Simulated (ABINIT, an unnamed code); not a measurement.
# A GW chain in ABINIT: Ba2H6Ru (Fm-3m), part 2 of 3

How does a plane-wave GW calculation on Ba2H6Ru (Fm-3m) run from the first input to the gap?

ABINIT 10.8.3; LDA and many-body steps on it, plane waves. Known limits of the many-body steps: not at the basis limit; no spin polarisation; d states lean on the start; no spin-orbit coupling; coarse k mesh.

So far. Step 2 (Ground state): The gap is indirect, with the least direct gap 0.23 eV higher.

### 3. Bands along the symmetry lines

Level of this step: DFT, LDA, plane waves, norm-conserving pseudopotentials (ABINIT).

Levels along a band path, at the cheap level, show where the edges lie and whether the meshes to come will hold them.

run.abi

```
acell 3*1.0 Angstrom
rprim 
  -0.000000000000 4.033653720000 4.033653720000
  4.033653720000 -0.000000000000 4.033653720000
  4.033653720000 4.033653720000 -0.000000000000
ntypat 3
znucl 56 1 44
natom 9
typat 1 1 2 2 2 2 2 2 3
xred 
  0.750000000000 0.750000000000 0.750000000000
  0.250000000000 0.250000000000 0.250000000000
  0.785767060000 0.785767060000 0.214232940000
  0.214232940000 0.785767060000 0.214232940000
  0.785767060000 0.214232940000 0.214232940000
  0.214232940000 0.214232940000 0.785767060000
  0.785767060000 0.214232940000 0.785767060000
  0.214232940000 0.785767060000 0.785767060000
  0.000000000000 0.000000000000 0.000000000000
pp_dirpath "pseudos"
pseudos "Ba.upf, H.upf, Ru.upf"
ecut 40
iscf -2
irdden 1
kptopt 0
nkpt 26
kpt 
  0.00000000 0.00000000 0.00000000
  0.12500000 0.00000000 0.12500000
  0.25000000 0.00000000 0.25000000
  0.37500000 0.00000000 0.37500000
  0.50000000 0.00000000 0.50000000
  0.53125000 0.06250000 0.53125000
  0.56250000 0.12500000 0.56250000
  0.59375000 0.18750000 0.59375000
  0.62500000 0.25000000 0.62500000
  0.37500000 0.37500000 0.75000000
  0.28125000 0.28125000 0.56250000
  0.18750000 0.18750000 0.37500000
  0.09375000 0.09375000 0.18750000
  0.00000000 0.00000000 0.00000000
  0.12500000 0.12500000 0.12500000
  0.25000000 0.25000000 0.25000000
  0.37500000 0.37500000 0.37500000
  0.50000000 0.50000000 0.50000000
  0.50000000 0.43750000 0.56250000
  0.50000000 0.37500000 0.62500000
  0.50000000 0.31250000 0.68750000
  0.50000000 0.25000000 0.75000000
  0.50000000 0.18750000 0.68750000
  0.50000000 0.12500000 0.62500000
  0.50000000 0.06250000 0.56250000
  0.50000000 0.00000000 0.50000000
istwfk *1
nband 28
nbdbuf 2
tolwfr 1e-08
nstep 40
prtwf 0
prtvol 0
indata_prefix "in"
outdata_prefix "out"
tmpdata_prefix "tmp"
```

Started as:

```sh
$ OMP_NUM_THREADS=1 mpirun -n 4 abinit run.abi > log
```

Numbers of over 12 decimals in the logs are rounded to 6 here.

The program printed:

```text
.Version 10.8.3 of ABINIT. v10.8.2 released Aug 2026.

 Symmetries : space group Fm -3 m (#225); Bravais cF (face-center cubic)
[... echo of the input left out ...]
== DATASET  1 ==================================================================
-   mpi_nproc: 4, omp_nthreads: 1 (-1 if OMP is not activated)

--- !DatasetInfo
iteration_state: {dtset: 1, }
dimensions: {natom: 9, nkpt: 26, mband: 28, nsppol: 1, nspinor: 1, nspden: 1, mpw: 10777, }
cutoff_energies: {ecut:  40.0, pawecutdg:  -1.0, }
electrons: {nelect:   4.20000000E+01, charge:   0.00000000E+00, occopt:   1.00000000E+00, tsmear:   1.00000000E-02, }

 Real(R)+Recip(G) space primitive vectors, cartesian coordinates (Bohr,Bohr^-1):
 R(1)=  0.0000000  7.6225008  7.6225008  G(1)= -0.0655953  0.0655953  0.0655953
 R(2)=  7.6225008  0.0000000  7.6225008  G(2)=  0.0655953 -0.0655953  0.0655953
 R(3)=  7.6225008  7.6225008  0.0000000  G(3)=  0.0655953  0.0655953 -0.0655953
 Unit cell volume ucvol=  8.8577299E+02 bohr^3
 Angles (23,13,12)=  6.00000000E+01  6.00000000E+01  6.00000000E+01 degrees

 getcut: wavevector=  0.0000  0.0000  0.0000  ngfft=  64  64  64
         ecut(hartree)=     40.000   => boxcut(ratio)=   2.08532

--- Pseudopotential description ------------------------------------------------
- Ba Generated using ONCVPSP code by D. R. Hamann
- 56.00000  10.00000  180309                  znucl, zion, pspdat
12 -1012 2 -1 1912                            pspcod,pspxc,lmax,lloc,mmax
     nproj     2     2     2
  pspatm : epsatm=   25.95172157
         --- l  ekb(1:nproj) -->
             0    6.668455    0.685657
             1    5.046948    0.410312
             2    2.551809    0.419281
 pspatm: atomic psp has been read  and splines computed

- H Generated using ONCVPSP code by D. R. Hamann
-  1.00000   1.00000  180309                  znucl, zion, pspdat
12 -1012 1 -1 1180                            pspcod,pspxc,lmax,lloc,mmax
     nproj     2     1     0
  pspatm : epsatm=    0.35439867
         --- l  ekb(1:nproj) -->
[...]
1   -0.275071
 pspatm: atomic psp has been read  and splines computed

- Ru Generated using ONCVPSP code by D. R. Hamann
- 44.00000  16.00000  180309                  znucl, zion, pspdat
12 -1012 2 -1 1548                            pspcod,pspxc,lmax,lloc,mmax
     nproj     2     2     2
  pspatm : epsatm=   20.30498890
         --- l  ekb(1:nproj) -->
[...]
pspatm: atomic psp has been read  and splines computed

--------------------------------------------------------------------------------

================================================================================
 prteigrs : about to open file out_EIG
 Non-SCF case, kpt    1 (  0.00000  0.00000  0.00000), residuals and eigenvalues=
  4.81E-09  1.11E-09  4.60E-09  9.78E-09  7.38E-09  6.24E-09  2.51E-09  4.79E-09
[...]
Non-SCF case, kpt   26 (  0.50000  0.00000  0.50000), residuals and eigenvalues=
[...]
-1.8557E-03  2.6333E-02  3.1608E-02  6.2250E-02  1.1622E-01  1.1622E-01
  1.4163E-01  1.5525E-01  1.5525E-01  2.2537E-01  2.4922E-01  2.8412E-01
[...]
--- !ResultsGS
iteration_state: {dtset: 1, }
comment   : Summary of ground state results
lattice_vectors:
- [ -0.0000000,   7.6225008,   7.6225008, ]
- [  7.6225008,  -0.0000000,   7.6225008, ]
- [  7.6225008,   7.6225008,  -0.0000000, ]
lattice_lengths: [  10.77984,   10.77984,   10.77984, ]
lattice_angles: [ 60.000,  60.000,  60.000, ] # degrees, (23, 13, 12)
lattice_volume:   8.8577299E+02
convergence: {deltae:  0.000E+00, res2:  0.000E+00, residm:  9.995E-09, diffor:  0.000E+00, }
etotal    :  -1.61107772E+02
entropy   :   0.00000000E+00
fermie    :   1.63774814E-01
cartesian_stress_tensor: null
pressure_GPa: null
xred      :
- [  7.5000E-01,   7.5000E-01,   7.5000E-01, Ba]
- [  2.5000E-01,   2.5000E-01,   2.5000E-01, Ba]
- [  7.8577E-01,   7.8577E-01,   2.1423E-01,  H]
- [  2.1423E-01,   7.8577E-01,   2.1423E-01,  H]
- [  7.8577E-01,   2.1423E-01,   2.1423E-01,  H]
- [  2.1423E-01,   2.1423E-01,   7.8577E-01,  H]
- [  7.8577E-01,   2.1423E-01,   7.8577E-01,  H]
- [  2.1423E-01,   7.8577E-01,   7.8577E-01,  H]
- [  0.0000E+00,   0.0000E+00,   0.0000E+00, Ru]
cartesian_forces: null
force_length_stats: {min: null, max: null, mean: null, }

 Integrated electronic density in atomic spheres:
 ------------------------------------------------
 Atom  Sphere_radius  Integrated_density
[...]
================================================================================

 ----iterations are completed or convergence reached----

 Mean square residual over all n,k,spin=   51.664E-10; max=  99.947E-10
 reduced coordinates (array xred) for    9 atoms
[...]
0.214232940000      0.785767060000      0.785767060000
       0.000000000000      0.000000000000      0.000000000000

 cartesian coordinates (angstrom) at end:
[...]
length scales=  1.889726125908  1.889726125908  1.889726125908 bohr
              =  1.000000000000  1.000000000000  1.000000000000 angstroms
 prteigrs : about to open file out_EIG
 Eigenvalues (hartree) for nkpt=  26  k points:
 kpt#   1, nband= 28, wtk=  1.00000, kpt=  0.0000  0.0000  0.0000 (reduced coord)
[...]
kpt#   2, nband= 28, wtk=  1.00000, kpt=  0.1250  0.0000  0.1250 (reduced coord)
[...]
kpt#   3, nband= 28, wtk=  1.00000, kpt=  0.2500  0.0000  0.2500 (reduced coord)
[...]
kpt#  25, nband= 28, wtk=  1.00000, kpt=  0.5000  0.0625  0.5625 (reduced coord)
[...]
0.30385    0.30824    0.35877    0.36174
 kpt#  26, nband= 28, wtk=  1.00000, kpt=  0.5000  0.0000  0.5000 (reduced coord)
[...]
-0.29016   -0.26529   -0.26529   -0.26260   -0.00186    0.02633    0.03161    0.06225
   0.11622    0.11622    0.14163    0.15525    0.15525    0.22537    0.24922    0.28412
   0.30609    0.30609    0.36129    0.36135

== END DATASET(S) ==============================================================
================================================================================

 -outvars: echo values of variables after computation  --------
            nband          28
             nkpt          26
          spgroup         225
 [... the other variables as echoed above ...]

 Calculation completed.
```

Numbers from this step:

| Property | Result |
| --- | --- |
| gap | 1.676 eV |
| k of the valence top | 0, 0, 0 |
| k of the conduction bottom | 0.5, 0, 0.5 |
| least direct gap | 1.908 eV |

The gap is 1.676 eV, as in the run before at this level.

Electronic bands along the path, in eV, zero at the top of the highest filled band:

```
    point  band 18  band 19  band 20  band 21  band 22  band 23  band 24  band 25
        Γ    -2.51     0.00     0.00     0.00     2.65     2.65     3.60     6.78
  halfway    -1.98    -0.23    -0.07    -0.07     2.51     2.53     4.53     4.75
        X    -1.29    -0.60    -0.23    -0.23     1.68     2.33     3.27     3.87
  halfway    -1.30    -0.51    -0.23    -0.23     1.70     2.45     3.28     3.69
        U    -1.36    -0.36    -0.25    -0.22     1.79     2.80     3.34     3.38
jump to K    -1.36    -0.36    -0.25    -0.22     1.79     2.80     3.34     3.38
  halfway    -1.99    -0.22    -0.10    -0.08     2.61     2.93     3.79     4.91
        Γ    -2.51     0.00     0.00     0.00     2.65     2.65     3.60     6.78
  halfway    -2.14    -0.14    -0.07    -0.07     2.80     2.80     4.32     4.61
        L    -1.71    -0.40    -0.17    -0.17     3.13     3.13     3.33     4.00
  halfway    -1.54    -0.35    -0.21    -0.19     2.15     3.14     3.41     3.56
        W    -1.36    -0.30    -0.30    -0.21     1.75     3.04     3.04     3.57
  halfway    -1.33    -0.45    -0.25    -0.22     1.71     2.56     3.26     3.69
        X    -1.29    -0.60    -0.23    -0.23     1.68     2.33     3.27     3.87
```

### 4. Empty states on the mesh, 2×2×2 mesh, 93 bands

The sums over transitions need many empty states on a uniform mesh; this step solves for them.

run.abi

```
acell 3*1.0 Angstrom
rprim 
  -0.000000000000 4.033653720000 4.033653720000
  4.033653720000 -0.000000000000 4.033653720000
  4.033653720000 4.033653720000 -0.000000000000
ntypat 3
znucl 56 1 44
natom 9
typat 1 1 2 2 2 2 2 2 3
xred 
  0.750000000000 0.750000000000 0.750000000000
  0.250000000000 0.250000000000 0.250000000000
  0.785767060000 0.785767060000 0.214232940000
  0.214232940000 0.785767060000 0.214232940000
  0.785767060000 0.214232940000 0.214232940000
  0.214232940000 0.214232940000 0.785767060000
  0.785767060000 0.214232940000 0.785767060000
  0.214232940000 0.785767060000 0.785767060000
  0.000000000000 0.000000000000 0.000000000000
pp_dirpath "pseudos"
pseudos "Ba.upf, H.upf, Ru.upf"
ecut 40
ngkpt 2 2 2
nshiftk 1
shiftk 0 0 0
kptopt 1
chksymbreak 0
iscf -2
irdden 1
istwfk *1
nband 93
nbdbuf 8
tolwfr 1e-09
nstep 60
prtvol 0
indata_prefix "in"
outdata_prefix "out"
tmpdata_prefix "tmp"
```

The program printed:

```text
.Version 10.8.3 of ABINIT. v10.8.2 released Aug 2026.

 Symmetries : space group Fm -3 m (#225); Bravais cF (face-center cubic)
[... echo of the input left out ...]
== DATASET  1 ==================================================================
-   mpi_nproc: 4, omp_nthreads: 1 (-1 if OMP is not activated)
-    --> not optimal distribution: autoparal keyword recommended in input file <--

--- !DatasetInfo
iteration_state: {dtset: 1, }
dimensions: {natom: 9, nkpt: 3, mband: 93, nsppol: 1, nspinor: 1, nspden: 1, mpw: 10777, }
cutoff_energies: {ecut:  40.0, pawecutdg:  -1.0, }
electrons: {nelect:   4.20000000E+01, charge:   0.00000000E+00, occopt:   1.00000000E+00, tsmear:   1.00000000E-02, }

 Real(R)+Recip(G) space primitive vectors, cartesian coordinates (Bohr,Bohr^-1):
 R(1)=  0.0000000  7.6225008  7.6225008  G(1)= -0.0655953  0.0655953  0.0655953
 R(2)=  7.6225008  0.0000000  7.6225008  G(2)=  0.0655953 -0.0655953  0.0655953
 R(3)=  7.6225008  7.6225008  0.0000000  G(3)=  0.0655953  0.0655953 -0.0655953
 Unit cell volume ucvol=  8.8577299E+02 bohr^3
 Angles (23,13,12)=  6.00000000E+01  6.00000000E+01  6.00000000E+01 degrees

 getcut: wavevector=  0.0000  0.0000  0.0000  ngfft=  64  64  64
         ecut(hartree)=     40.000   => boxcut(ratio)=   2.08532

--- Pseudopotential description ------------------------------------------------
- Ba Generated using ONCVPSP code by D. R. Hamann
- 56.00000  10.00000  180309                  znucl, zion, pspdat
12 -1012 2 -1 1912                            pspcod,pspxc,lmax,lloc,mmax
     nproj     2     2     2
  pspatm : epsatm=   25.95172157
         --- l  ekb(1:nproj) -->
             0    6.668455    0.685657
             1    5.046948    0.410312
             2    2.551809    0.419281
 pspatm: atomic psp has been read  and splines computed

- H Generated using ONCVPSP code by D. R. Hamann
-  1.00000   1.00000  180309                  znucl, zion, pspdat
12 -1012 1 -1 1180                            pspcod,pspxc,lmax,lloc,mmax
     nproj     2     1     0
  pspatm : epsatm=    0.35439867
         --- l  ekb(1:nproj) -->
[...]
1   -0.275071
 pspatm: atomic psp has been read  and splines computed

- Ru Generated using ONCVPSP code by D. R. Hamann
- 44.00000  16.00000  180309                  znucl, zion, pspdat
12 -1012 2 -1 1548                            pspcod,pspxc,lmax,lloc,mmax
     nproj     2     2     2
  pspatm : epsatm=   20.30498890
         --- l  ekb(1:nproj) -->
[...]
pspatm: atomic psp has been read  and splines computed

--------------------------------------------------------------------------------

================================================================================
 prteigrs : about to open file out_EIG
 Non-SCF case, kpt    1 (  0.00000  0.00000  0.00000), residuals and eigenvalues=
[...]
-2.4342E+00 -1.3354E+00 -1.3354E+00 -1.3354E+00 -8.2342E-01 -8.1789E-01
 -2.8551E-01 -2.8551E-01 -2.8551E-01 -2.6752E-01 -2.6752E-01 -2.6752E-01
 -4.0104E-02  2.1432E-02  2.1432E-02  7.1707E-02  7.1707E-02  7.1707E-02
[...]
1.2374E+00  1.2374E+00  1.2431E+00  1.2431E+00  1.2431E+00  1.3048E+00
  1.3048E+00  1.3048E+00  1.3477E+00  1.3536E+00  1.3536E+00  1.3634E+00
[...]
prteigrs : prtvol=0 or 1, do not print more k-points.

--- !ResultsGS
iteration_state: {dtset: 1, }
comment   : Summary of ground state results
lattice_vectors:
- [ -0.0000000,   7.6225008,   7.6225008, ]
- [  7.6225008,  -0.0000000,   7.6225008, ]
- [  7.6225008,   7.6225008,  -0.0000000, ]
lattice_lengths: [  10.77984,   10.77984,   10.77984, ]
lattice_angles: [ 60.000,  60.000,  60.000, ] # degrees, (23, 13, 12)
lattice_volume:   8.8577299E+02
convergence: {deltae:  0.000E+00, res2:  0.000E+00, residm:  9.974E-10, diffor:  0.000E+00, }
etotal    :  -1.61107772E+02
entropy   :   0.00000000E+00
fermie    :   1.63774814E-01
cartesian_stress_tensor: null
pressure_GPa: null
xred      :
- [  7.5000E-01,   7.5000E-01,   7.5000E-01, Ba]
- [  2.5000E-01,   2.5000E-01,   2.5000E-01, Ba]
- [  7.8577E-01,   7.8577E-01,   2.1423E-01,  H]
- [  2.1423E-01,   7.8577E-01,   2.1423E-01,  H]
- [  7.8577E-01,   2.1423E-01,   2.1423E-01,  H]
- [  2.1423E-01,   2.1423E-01,   7.8577E-01,  H]
- [  7.8577E-01,   2.1423E-01,   7.8577E-01,  H]
- [  2.1423E-01,   7.8577E-01,   7.8577E-01,  H]
- [  0.0000E+00,   0.0000E+00,   0.0000E+00, Ru]
cartesian_forces: null
force_length_stats: {min: null, max: null, mean: null, }

 Integrated electronic density in atomic spheres:
 ------------------------------------------------
 Atom  Sphere_radius  Integrated_density
[...]
================================================================================

 ----iterations are completed or convergence reached----

 Mean square residual over all n,k,spin=   45.722E-11; max=  99.736E-11
 reduced coordinates (array xred) for    9 atoms
[...]
0.214232940000      0.785767060000      0.785767060000
       0.000000000000      0.000000000000      0.000000000000

 cartesian coordinates (angstrom) at end:
    1      6.050481     6.050481     6.050481
    2      2.016827     2.016827     2.016827
    3      4.033654     4.033654     6.339024
[...]
8      6.339024     4.033654     4.033654
    9      0.000000     0.000000     0.000000
 length scales=  1.889726125908  1.889726125908  1.889726125908 bohr
              =  1.000000000000  1.000000000000  1.000000000000 angstroms
 prteigrs : about to open file out_EIG
 Eigenvalues (hartree) for nkpt=   3  k points:
 kpt#   1, nband= 93, wtk=  0.12500, kpt=  0.0000  0.0000  0.0000 (reduced coord)
[...]
1.01339    1.20924    1.20924    1.20924    1.22018    1.23740    1.23740    1.23740
   1.24311    1.24311    1.24311    1.30480    1.30480    1.30480    1.34770    1.35356
   1.35360    1.36336    1.36437    1.36755    1.36885
 prteigrs : prtvol=0 or 1, do not print more k-points.

== END DATASET(S) ==============================================================
================================================================================

 -outvars: echo values of variables after computation  --------
            nband          93
             nkpt           3
          spgroup         225
 [... the other variables as echoed above ...]

 Calculation completed.
```

Numbers from this step:

```yaml
gap: 1.676 eV
k_of_the_valence_top: 0, 0, 0
k_of_the_conduction_bottom: 0.5, 0.5, 0
least_direct_gap: 1.908 eV
k_points_computed: 3
lowest_point_of_the_top_converged_band_above_the_valence_top: 28.93 eV
```

On this mesh the gap is 1.676 eV.

### 5. Screening, 2×2×2 mesh, 85 bands, screening to 98 eV

The RPA dielectric matrix is built and inverted for each q.

This step: RPA screening on LDA, plane waves, norm-conserving pseudopotentials.

Edit run.abi of step 4 so:

```diff
@@ -27,10 +27,11 @@
 chksymbreak 0
-iscf -2
-irdden 1
 istwfk *1
-nband 93
-nbdbuf 8
-tolwfr 1e-09
-nstep 60
-prtvol 0
+occopt 1
+irdwfk 1
+optdriver 3
+nband 85
+ecuteps 3.6
+inclvkb 2
+awtr 1
+symchi 1
 indata_prefix "in"
```

The program printed:

```text
.Version 10.8.3 of ABINIT. v10.8.2 released Aug 2026.

 Symmetries : space group Fm -3 m (#225); Bravais cF (face-center cubic)
[... echo of the input left out ...]
== DATASET  1 ==================================================================
-   mpi_nproc: 4, omp_nthreads: 1 (-1 if OMP is not activated)

--- !DatasetInfo
iteration_state: {dtset: 1, }
dimensions: {natom: 9, nkpt: 3, mband: 85, nsppol: 1, nspinor: 1, nspden: 1, mpw: 10777, }
cutoff_energies: {ecut:  40.0, pawecutdg:  -1.0, }
electrons: {nelect:   4.20000000E+01, charge:   0.00000000E+00, occopt:   1.00000000E+00, tsmear:   1.00000000E-02, }

 SCREENING: Calculation of the susceptibility and dielectric matrices

 Based on a program developped by R.W. Godby, V. Olevano, G. Onida, and L. Reining.
 Incorporated in ABINIT by V. Olevano, G.-M. Rignanese, and M. Torrent.
.Using double precision arithmetic ; gwpc =  8

[... cell and pseudopotentials left out ...]
--------------------------------------------------------------------------------

 ==== K-mesh for the wavefunctions ====
 Number of points in the irreducible wedge :     3
[... list of points left out ...]
 Together with 48 symmetry operations and time-reversal symmetry
 yields     8 points in the full Brillouin Zone.

 ==== Q-mesh for the screening function ====
 Number of points in the irreducible wedge :     3
[... list of points left out ...]
 Together with 48 symmetry operations and time-reversal symmetry
 yields     8 points in the full Brillouin Zone.

 setmesh: FFT mesh size selected  =    40x   40x   40
          total number of points  =        64000

 vcoul_init : cutoff-mode = AUXILIARY_FUNCTION
 q-points for optical limit:   1
     1)      0.000010    0.000020    0.000030

- screening: taking advantage of time-reversal symmetry
- Maximum band index for partially occupied states nbvw = 21
- Remaining bands to be divided among processors   nbcw = 64
- Number of bands treated by each node ~16

 Number of electrons calculated from density =   42.0000; Expected =   42.0000
 average of density, n =  0.047416
 r_s =    1.7139
 omega_plasma =   21.0048 [eV]

 calculating chi0 at frequencies [eV] :
  1    0.000000E+00    0.000000E+00
  2    0.000000E+00    2.100482E+01

--------------------------------------------------------------------------------
  q-point number  1        q = ( 0.000000, 0.000000, 0.000000) [r.l.u.]
--------------------------------------------------------------------------------
[... chi0 elements left out ...]
 For q-point:  0.000010 0.000020 0.000030
  dielectric constant =   4.6541
  dielectric constant without local fields =   5.6987

  Average fulfillment of the sum rule on Im[epsilon] for q-point    1 :     57.33  [%]
[... wings left out ...]
  q-point number  2        q = ( 0.500000, 0.000000, 0.000000) [r.l.u.]
--------------------------------------------------------------------------------
[... chi0 elements left out ...]
  Average fulfillment of the sum rule on Im[epsilon] for q-point    2 :     66.43  [%]

 [... 1 further q-points ...]
```

Numbers from this step:

```yaml
eps_infinity_with_local_fields_on_this_mesh_along_the_program_s_q_direction: 4.654
the_same_without_local_fields: 5.699
plasma_frequency: 21.00 eV
plane_waves_in_the_screening_matrix: 283
```

Local fields lower ε∞ by 18 %. On a Γ-centred mesh this coarse the value itself is usually too large, while a short band sum pulls it down.

(Continued in part 3 of 3.)

[Paths, hosts, dates, memory and timing lines, banners, echoed tables and standing remarks are left out of the program output.]

[Logs are printed without paths, hosts, clocks, repeated set-up lines and the standing remarks that a program may print on its own settings, such as how far it seeks lower states.]

[Runs of the session that timed out or met a known fault of the program may be left out.]

[Hosts, paths, dates, database ids (printed as entryN), source tags and the programs' standing remarks are cut or masked in the printed files.]

[G0W0 gaps are taken among the corrected bands and points alone; a level outside them can change the order at an edge.]

[Where the unnamed code stands beside ABINIT at settings called matched, ABINIT's density can come from a denser mesh and the files from another edition; pairs whose starting gaps differed by over 0.03 eV were left out, so agreement reads better than it is.]
